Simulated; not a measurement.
# SnSe2 (layers cut from the bulk crystal): band gap by G0W0 on HSE06, part 2 of 2

How far does one-shot GW move the HSE06 gap of SnSe2 (layers cut from the bulk crystal)?

HSE06, then G0W0 on it, plane waves, PAW. Known limits of the many-body steps: not at the basis limit; coarse mesh for a sheet; no spin-orbit coupling.

So far. Step 2 (HSE06 levels on the mesh and at the corners of the zone): The gap is indirect, with the least direct gap 0.30 eV higher.

In doubt: masses and optical values from hybrid runs of this build are listed as unsure, which bears on the screening that GW takes from such a start.

## (3) G0W0 on the 6×6×1 mesh

G0W0 replaces the xc potential by the self-energy, built once from these orbitals. Only a window of levels is corrected, while the sums run over the empty bands that the input names. This step takes PAW set soft_1 files.

This step: G0W0 on HSE06, plane waves, PAW; PAW set soft_1.

Input file input.yaml:

```yaml
crystal:
  lattice:
    - [3.8365779286, 0.0, 0.0]
    - [-1.9182889643, 3.3225739498, 0.0]
    - [0.0, 0.0, 41.6]
  atoms:
    - { symbol: Se, position: [0.3333333333, 0.6666666667, 0.3897155451] }
    - { symbol: Sn, position: [0.0, 0.0, 0.4280343979] }
    - { symbol: Se, position: [0.6666666667, 0.3333333333, 0.4663695837] }
    - { symbol: Se, position: [0.3333333333, 0.6666666667, 0.5336304163] }
    - { symbol: Sn, position: [0.0, 0.0, 0.5719656021] }
    - { symbol: Se, position: [0.6666666667, 0.3333333333, 0.6102844549] }
  periodic: [true, true, false]
kpoints:
  mp_grid: { grid: [6, 6, 1] }
hamiltonian:
  xc: hse06
  pseudopotentials: { kind: paw, paw: { folder: soft_1 } }
scf:
  occupations: { method: fixed }
gw:
  n_empty_bands: 293
  ecut_chi: 39
  qp_bands: [v2, c2]
  qp_kpoints: band_edges
  screening: { model: contour_deformation }
```

Started as:

```bash
dft run input.yaml --threads 2 --pin off --max-ram 92160MiB --backend cuda --events-out ev --progress --plain --runs-dir out --devices 1 --max-vram 13GiB
```

Numbers of over 12 decimals in the logs are rounded to 6 here.

What it wrote:

```text
GPUs: using 1 of 1 available (devices: 1).
[...]
GPU FFT provider: cuFFT
GPU libraries: cuBLAS 13.8.2, cuFFT 12.4.0, cuSOLVER 12.3.4
Crystal: 6 atoms, lattice volume = 530.288 Å³
Basis set: ecut = 420 eV, 10375 PW (Γ)
Bands: 56, of which v1, the nominal top of the filled ones, is band 46 counted from 1 (45 counted from 0)
Symmetry: 12 space group operations
[...]
k-points: 7 of 36
[...]
GPU buffer pool allocated for 209952 grid points (all kernels)
[...]
SCF iter   8: F=-33926.889088 eV  HF=-33926.889105 eV  |F-HF|=1.71e-5  |Δ(HF+E_count)|=   8.07e-5  Δρ=5.42e-5  dr2=2.59e-5  ethr=1.46e-6  ⟨swp⟩=3.1  Hψ=908  notcnv=0
SCF 1 stopped early in 8 iterations: F = -33926.889088 eV  dr2 = 2.59e-5
[...]
GPU FFT provider: cuFFT
GPU libraries: cuBLAS 13.8.2, cuFFT 12.4.0, cuSOLVER 12.3.4
[...]
GPU buffer pool allocated for 209952 grid points (all kernels)
[...]
Frozen-core exchange: fock
SCF iter   1: F=—  HF=-33941.112806 eV  |F-HF|=—  |Δ(HF+E_count)|=         —  Δρ=2.81e-3  dr2=4.58e-2  ethr=2.81e-7  ⟨swp⟩=14.0  Hψ=2386  notcnv=0
[...]
SCF iter   6: F=-33941.109154 eV  HF=-33941.109164 eV  |F-HF|=9.61e-6  |Δ(HF+E_count)|=   4.03e-4  Δρ=5.80e-5  dr2=1.74e-5  ethr=1.23e-8  ⟨swp⟩=5.3  Hψ=1564  notcnv=0
SCF 2 stopped early in 6 iterations: F = -33941.109154 eV  dr2 = 1.74e-5
hybrid outer 1: dexx = +2.780e-2 eV, tail = 3.29e-4 eV
GPU FFT provider: cuFFT
GPU libraries: cuBLAS 13.8.2, cuFFT 12.4.0, cuSOLVER 12.3.4
GPU buffer pool allocated for 209952 grid points (all kernels)
[...]
Frozen-core exchange: fock
SCF iter   1: F=—  HF=-33941.109274 eV  |F-HF|=—  |Δ(HF+E_count)|=         —  Δρ=2.76e-5  dr2=3.01e-6  ethr=1.79e-6  ⟨swp⟩=2.6  Hψ=873  notcnv=0
[...]
SCF iter   5: F=-33941.109281 eV  HF=-33941.109281 eV  |F-HF|=3.70e-8  |Δ(HF+E_count)|=   9.89e-8  Δρ=2.13e-6  dr2=2.24e-8  ethr=5.65e-11  ⟨swp⟩=4.3  Hψ=1263  notcnv=0
SCF 3 converged in 5 iterations: F = -33941.109281 eV  dr2 = 2.24e-8
[...]
NSCF: frozen V_eff on 7 k-points
Exchange-term sweep: 0 of 7 (spin, k) points
Exchange-term sweep: 1 of 7 (spin, k) points
Exchange-term sweep: 2 of 7 (spin, k) points
Exchange-term sweep: 3 of 7 (spin, k) points
Exchange-term sweep: 4 of 7 (spin, k) points
Exchange-term sweep: 5 of 7 (spin, k) points
Exchange-term sweep: 6 of 7 (spin, k) points
Exchange-term sweep: 7 of 7 (spin, k) points
G₀W₀ screening: q 1/7
[... further progress lines ...]
[...]
Free energy (F): -33941.109282 eV
Frozen-core exchange: fock
[...]
Internal energy: -33941.109282 eV  (E = F + TS)
E sigma→0 (E₀):  -33941.109282 eV
Fermi energy:    -6.472783 eV
[...]
--- Band table (eV; the first three rows and the last of 7) ---
  k-point 0: bands = [... 42 lower, -6.7113, -6.7113, -6.5803, -6.5803, -4.4890, -3.5840, -2.6495, -2.5457]
  k-point 1: bands = [... 42 lower, -7.7385, -6.7935, -6.6879, -6.4728, -3.7339, -3.4049, -1.9132, -1.5242]
  k-point 2: bands = [... 42 lower, -7.6375, -7.0460, -6.9631, -6.6528, -4.7387, -4.3286, -1.6065, -1.3740]
  k-point 6: bands = [... 42 lower, -7.9384, -7.9384, -7.0805, -7.0805, -4.4467, -3.6226, -0.7914, -0.7914]
  the weakly bound empty levels are not read free of the cell's end (exact_exchange)
  guard bands above this table: 6 of the run's 56 bands. The solve was not asked for them (output.publish_guard_bands: true or output.eigenvalues: true publishes all)
--- G₀W₀: contour deformation, 6 samples at zero and on the imaginary axis and 2 off it, 36 q-points, 293 empty bands' worth ---
  eigenvalues of the whole cell's RPA ε∞ on this k-mesh (on a slab, of 1 + 4πα/V) = 1.2442, 3.4497, 3.4497; static W/v taken at q = 0 is 0.453330
  gw.qp_kpoints: band_edges: 6 of 7 stored k-points solved, in 1 pass; an edge of the gap read off the rows below is read off those points alone
    valence top: of the k-points left out ik 5 came nearest to being solved in a further pass, in band 46 (counted from 1, as in the quasiparticle table): it holds the edge there only if its correction is more favourable than any solved in that band by at least 0.515 eV; those differ by 0.052 eV
    conduction bottom: of the k-points left out ik 5 came nearest to being solved in a further pass, in band 47 (counted from 1, as in the quasiparticle table): it holds the edge there only if its correction is more favourable than any solved in that band by at least 0.890 eV; those differ by 0.111 eV
    ik  band        ε_KS         Σx   Σc(E_QP)       V_xc       Z   E_QP_lin       E_QP  E_QP is
     0    45     -6.5803   -17.4793     1.7672   -15.9542  0.7625    -6.3394    -6.3382  root
     0    46     -6.5803   -17.4793     1.7672   -15.9542  0.7625    -6.3394    -6.3382  root
     0    47     -4.4890   -11.3657    -2.5143   -14.5623  0.7953    -3.7991    -3.8067  root
     0    48     -3.5840   -11.4041    -2.7159   -14.8658  0.7846    -2.8254    -2.8383  root
     1    45     -6.6879   -17.3887     1.8470   -15.7706  0.7588    -6.4601    -6.4590  root
     1    46     -6.4728   -17.4988     1.7754   -15.9702  0.7637    -6.2271    -6.2260  root
     1    47     -3.7339   -11.3704    -2.7237   -14.8412  0.7770    -2.9737    -2.9869  root
     1    48     -3.4049   -11.6623    -2.8217   -15.2584  0.7708    -2.6144    -2.6305  root
     2    45     -6.9631   -17.2504     1.9273   -15.5255  0.7539    -6.7616    -6.7607  root
     2    46     -6.6528   -17.4174     1.8270   -15.8177  0.7607    -6.4265    -6.4255  root
     2    47     -4.7387   -10.7682    -2.5149   -13.9607  0.7840    -4.0530    -4.0611  root
     2    48     -4.3286   -10.4437    -2.7274   -13.8484  0.7815    -3.6415    -3.6513  root
     3    45     -7.1137   -17.2093     1.9718   -15.4308  0.7507    -6.9213    -6.9204  root
     3    46     -6.7737   -17.3844     1.8585   -15.7450  0.7588    -6.5556    -6.5546  root
     3    47     -5.1835   -10.5482    -2.4482   -13.6438  0.7859    -4.5294    -4.5362  root
     3    48     -4.8648   -10.8096    -2.4469   -13.9250  0.7844    -4.1887    -4.1964  root
     4    45     -7.1801   -16.9649     2.0497   -15.0915  0.7529    -7.0046    -7.0038  root
     4    46     -6.6211   -17.3337     1.8821   -15.6806  0.7613    -6.3932    -6.3921  root
     4    47     -3.6724   -11.3672    -2.8010   -14.9261  0.7692    -2.8992    -2.9145  root
     4    48     -3.6544   -11.6916    -2.7331   -15.1993  0.7692    -2.8634    -2.8798  root
     6    45     -7.0805   -17.0832     1.9979   -15.2801  0.7535    -6.8866    -6.8857  root
     6    46     -7.0805   -17.0832     1.9979   -15.2801  0.7535    -6.8866    -6.8857  root
     6    47     -4.4467   -10.5007    -2.6042   -13.7740  0.7802    -3.7689    -3.7776  root
     6    48     -3.6226   -11.1540    -2.8983   -14.7970  0.7640    -2.8603    -2.8780  root
```

The job ended after 88 s (1 × NVIDIA H100 80GB HBM3 (shared by 6 runs) with 2 threads of AMD EPYC 7R13 (Zen 3), shared host; peak memory 2.5 GiB; 2 min of CPU time).

This step gave:

* bands summed: 339
* plane waves in the screening matrix: 253
* q-points in the mesh: 36
* G0W0 gap on the mesh: 1.690 eV
* k of the valence top: 0, 0.1667, 0
* k of the conduction bottom: 0, -0.5, 0
* starting gap on the mesh: 1.289 eV
* Z at the valence top: 0.7637
* Z at the conduction bottom: 0.7859
* least direct G0W0 gap on the computed points: 2.018 eV

The gap on the mesh goes from 1.29 eV to 1.69 eV, a correction of +0.40 eV. Between the two edge states, bare exchange in place of the xc potential would open the gap by 4.62 eV, and correlation takes back 4.22 eV.

Limits: finite bands, cutoff and mesh; coarse mesh for a sheet; no spin-orbit coupling. v1 is the top filled band, c1 the lowest empty one. The levels before and after the correction (eV, zero at the valence-band top of each column):

|  | conduction bottom | valence top |
| --- | --- | --- |
| HSE06 | 1.29 | 0.00 |
| G0W0 | 1.69 | 0.00 |

|  | level | occupation | energy (eV) |
| --- | --- | --- | --- |
| HSE06 | (0 0.167 0) v2 | 2 | -0.215 |
| HSE06 | (0 0.167 0) v1 | 2 | 0.000 |
| HSE06 | (0 0.167 0) c1 | 0 | 2.739 |
| HSE06 | (0 0.167 0) c2 | 0 | 3.068 |
| HSE06 | (0 -0.5 0) v2 | 2 | -0.641 |
| HSE06 | (0 -0.5 0) v1 | 2 | -0.301 |
| HSE06 | (0 -0.5 0) c1 | 0 | 1.289 |
| HSE06 | (0 -0.5 0) c2 | 0 | 1.608 |
| G0W0 | (0 0.167 0) v2 | 2 | -0.233 |
| G0W0 | (0 0.167 0) v1 | 2 | 0.000 |
| G0W0 | (0 0.167 0) c1 | 0 | 3.239 |
| G0W0 | (0 0.167 0) c2 | 0 | 3.595 |
| G0W0 | (0 -0.5 0) v2 | 2 | -0.694 |
| G0W0 | (0 -0.5 0) v1 | 2 | -0.329 |
| G0W0 | (0 -0.5 0) c1 | 0 | 1.690 |
| G0W0 | (0 -0.5 0) c2 | 0 | 2.030 |

The parts of the quasiparticle energy at the two band edges (eV; QP = start + Σx + Σc − Vxc):

| run | edge | start | Σx | Σc | Vxc | Z | QP |
| --- | --- | --- | --- | --- | --- | --- | --- |
| G0W0 | valence top | -6.47 | -17.50 | 1.78 | -15.97 | 0.76 | -6.23 |
| G0W0 | conduction bottom | -5.18 | -10.55 | -2.45 | -13.64 | 0.79 | -4.54 |

For a hybrid start, Vxc holds its share of exact exchange.

## (4) Outcome

```
HSE06 gap            : 1.29 eV, indirect
G0W0 gap on the mesh : 1.69 eV, from k = (0.000, 0.167, 0.000) to k = (0.000, -0.500, 0.000)
GW settings          : 6×6×1 mesh, 293 empty bands, screening to 39 eV, PAW set soft_1 files
known limits         : not at the basis limit; coarse mesh for a sheet; no spin-orbit coupling
```

G0W0 changes the gap by +0.40 eV, from 1.29 eV to 1.69 eV on the mesh: the valence edge shifts by +0.25 eV and the conduction edge by +0.65 eV on the run's own scale; in a sheet such absolute shifts are far from their band limit. Z is 0.76 and 0.79 at the edges, as usual for well-defined quasiparticles. Bands and cutoff are finite, so the gap is not at the basis limit. The miss can reach some tenths of an eV and take either sign; the mesh is an error of its own. Mesh or cutoff lie under what a gap needs, so these runs test behaviour and cost; their gaps are not to be quoted. The mesh in the plane is coarse for a sheet; gap and any exciton binding can still move on denser ones. The many-body steps are scalar-relativistic: spin-orbit coupling is not in them.

[Paths, hosts, dates, memory and timing lines, banners, echoed tables and standing remarks are left out of the program output.]

[Logs are printed without paths, hosts, clocks, repeated set-up lines and the standing remarks that a program may print on its own settings, such as how far it seeks lower states.]

[Runs of the session that timed out or met a known fault of the program may be left out.]

[Cells called generated may have been cut or substituted from an entry of the Crystallography Open Database or the Materials Project.]

[Hosts, paths, dates, database ids (printed as entryN), source tags and the programs' standing remarks are cut or masked in the printed files.]
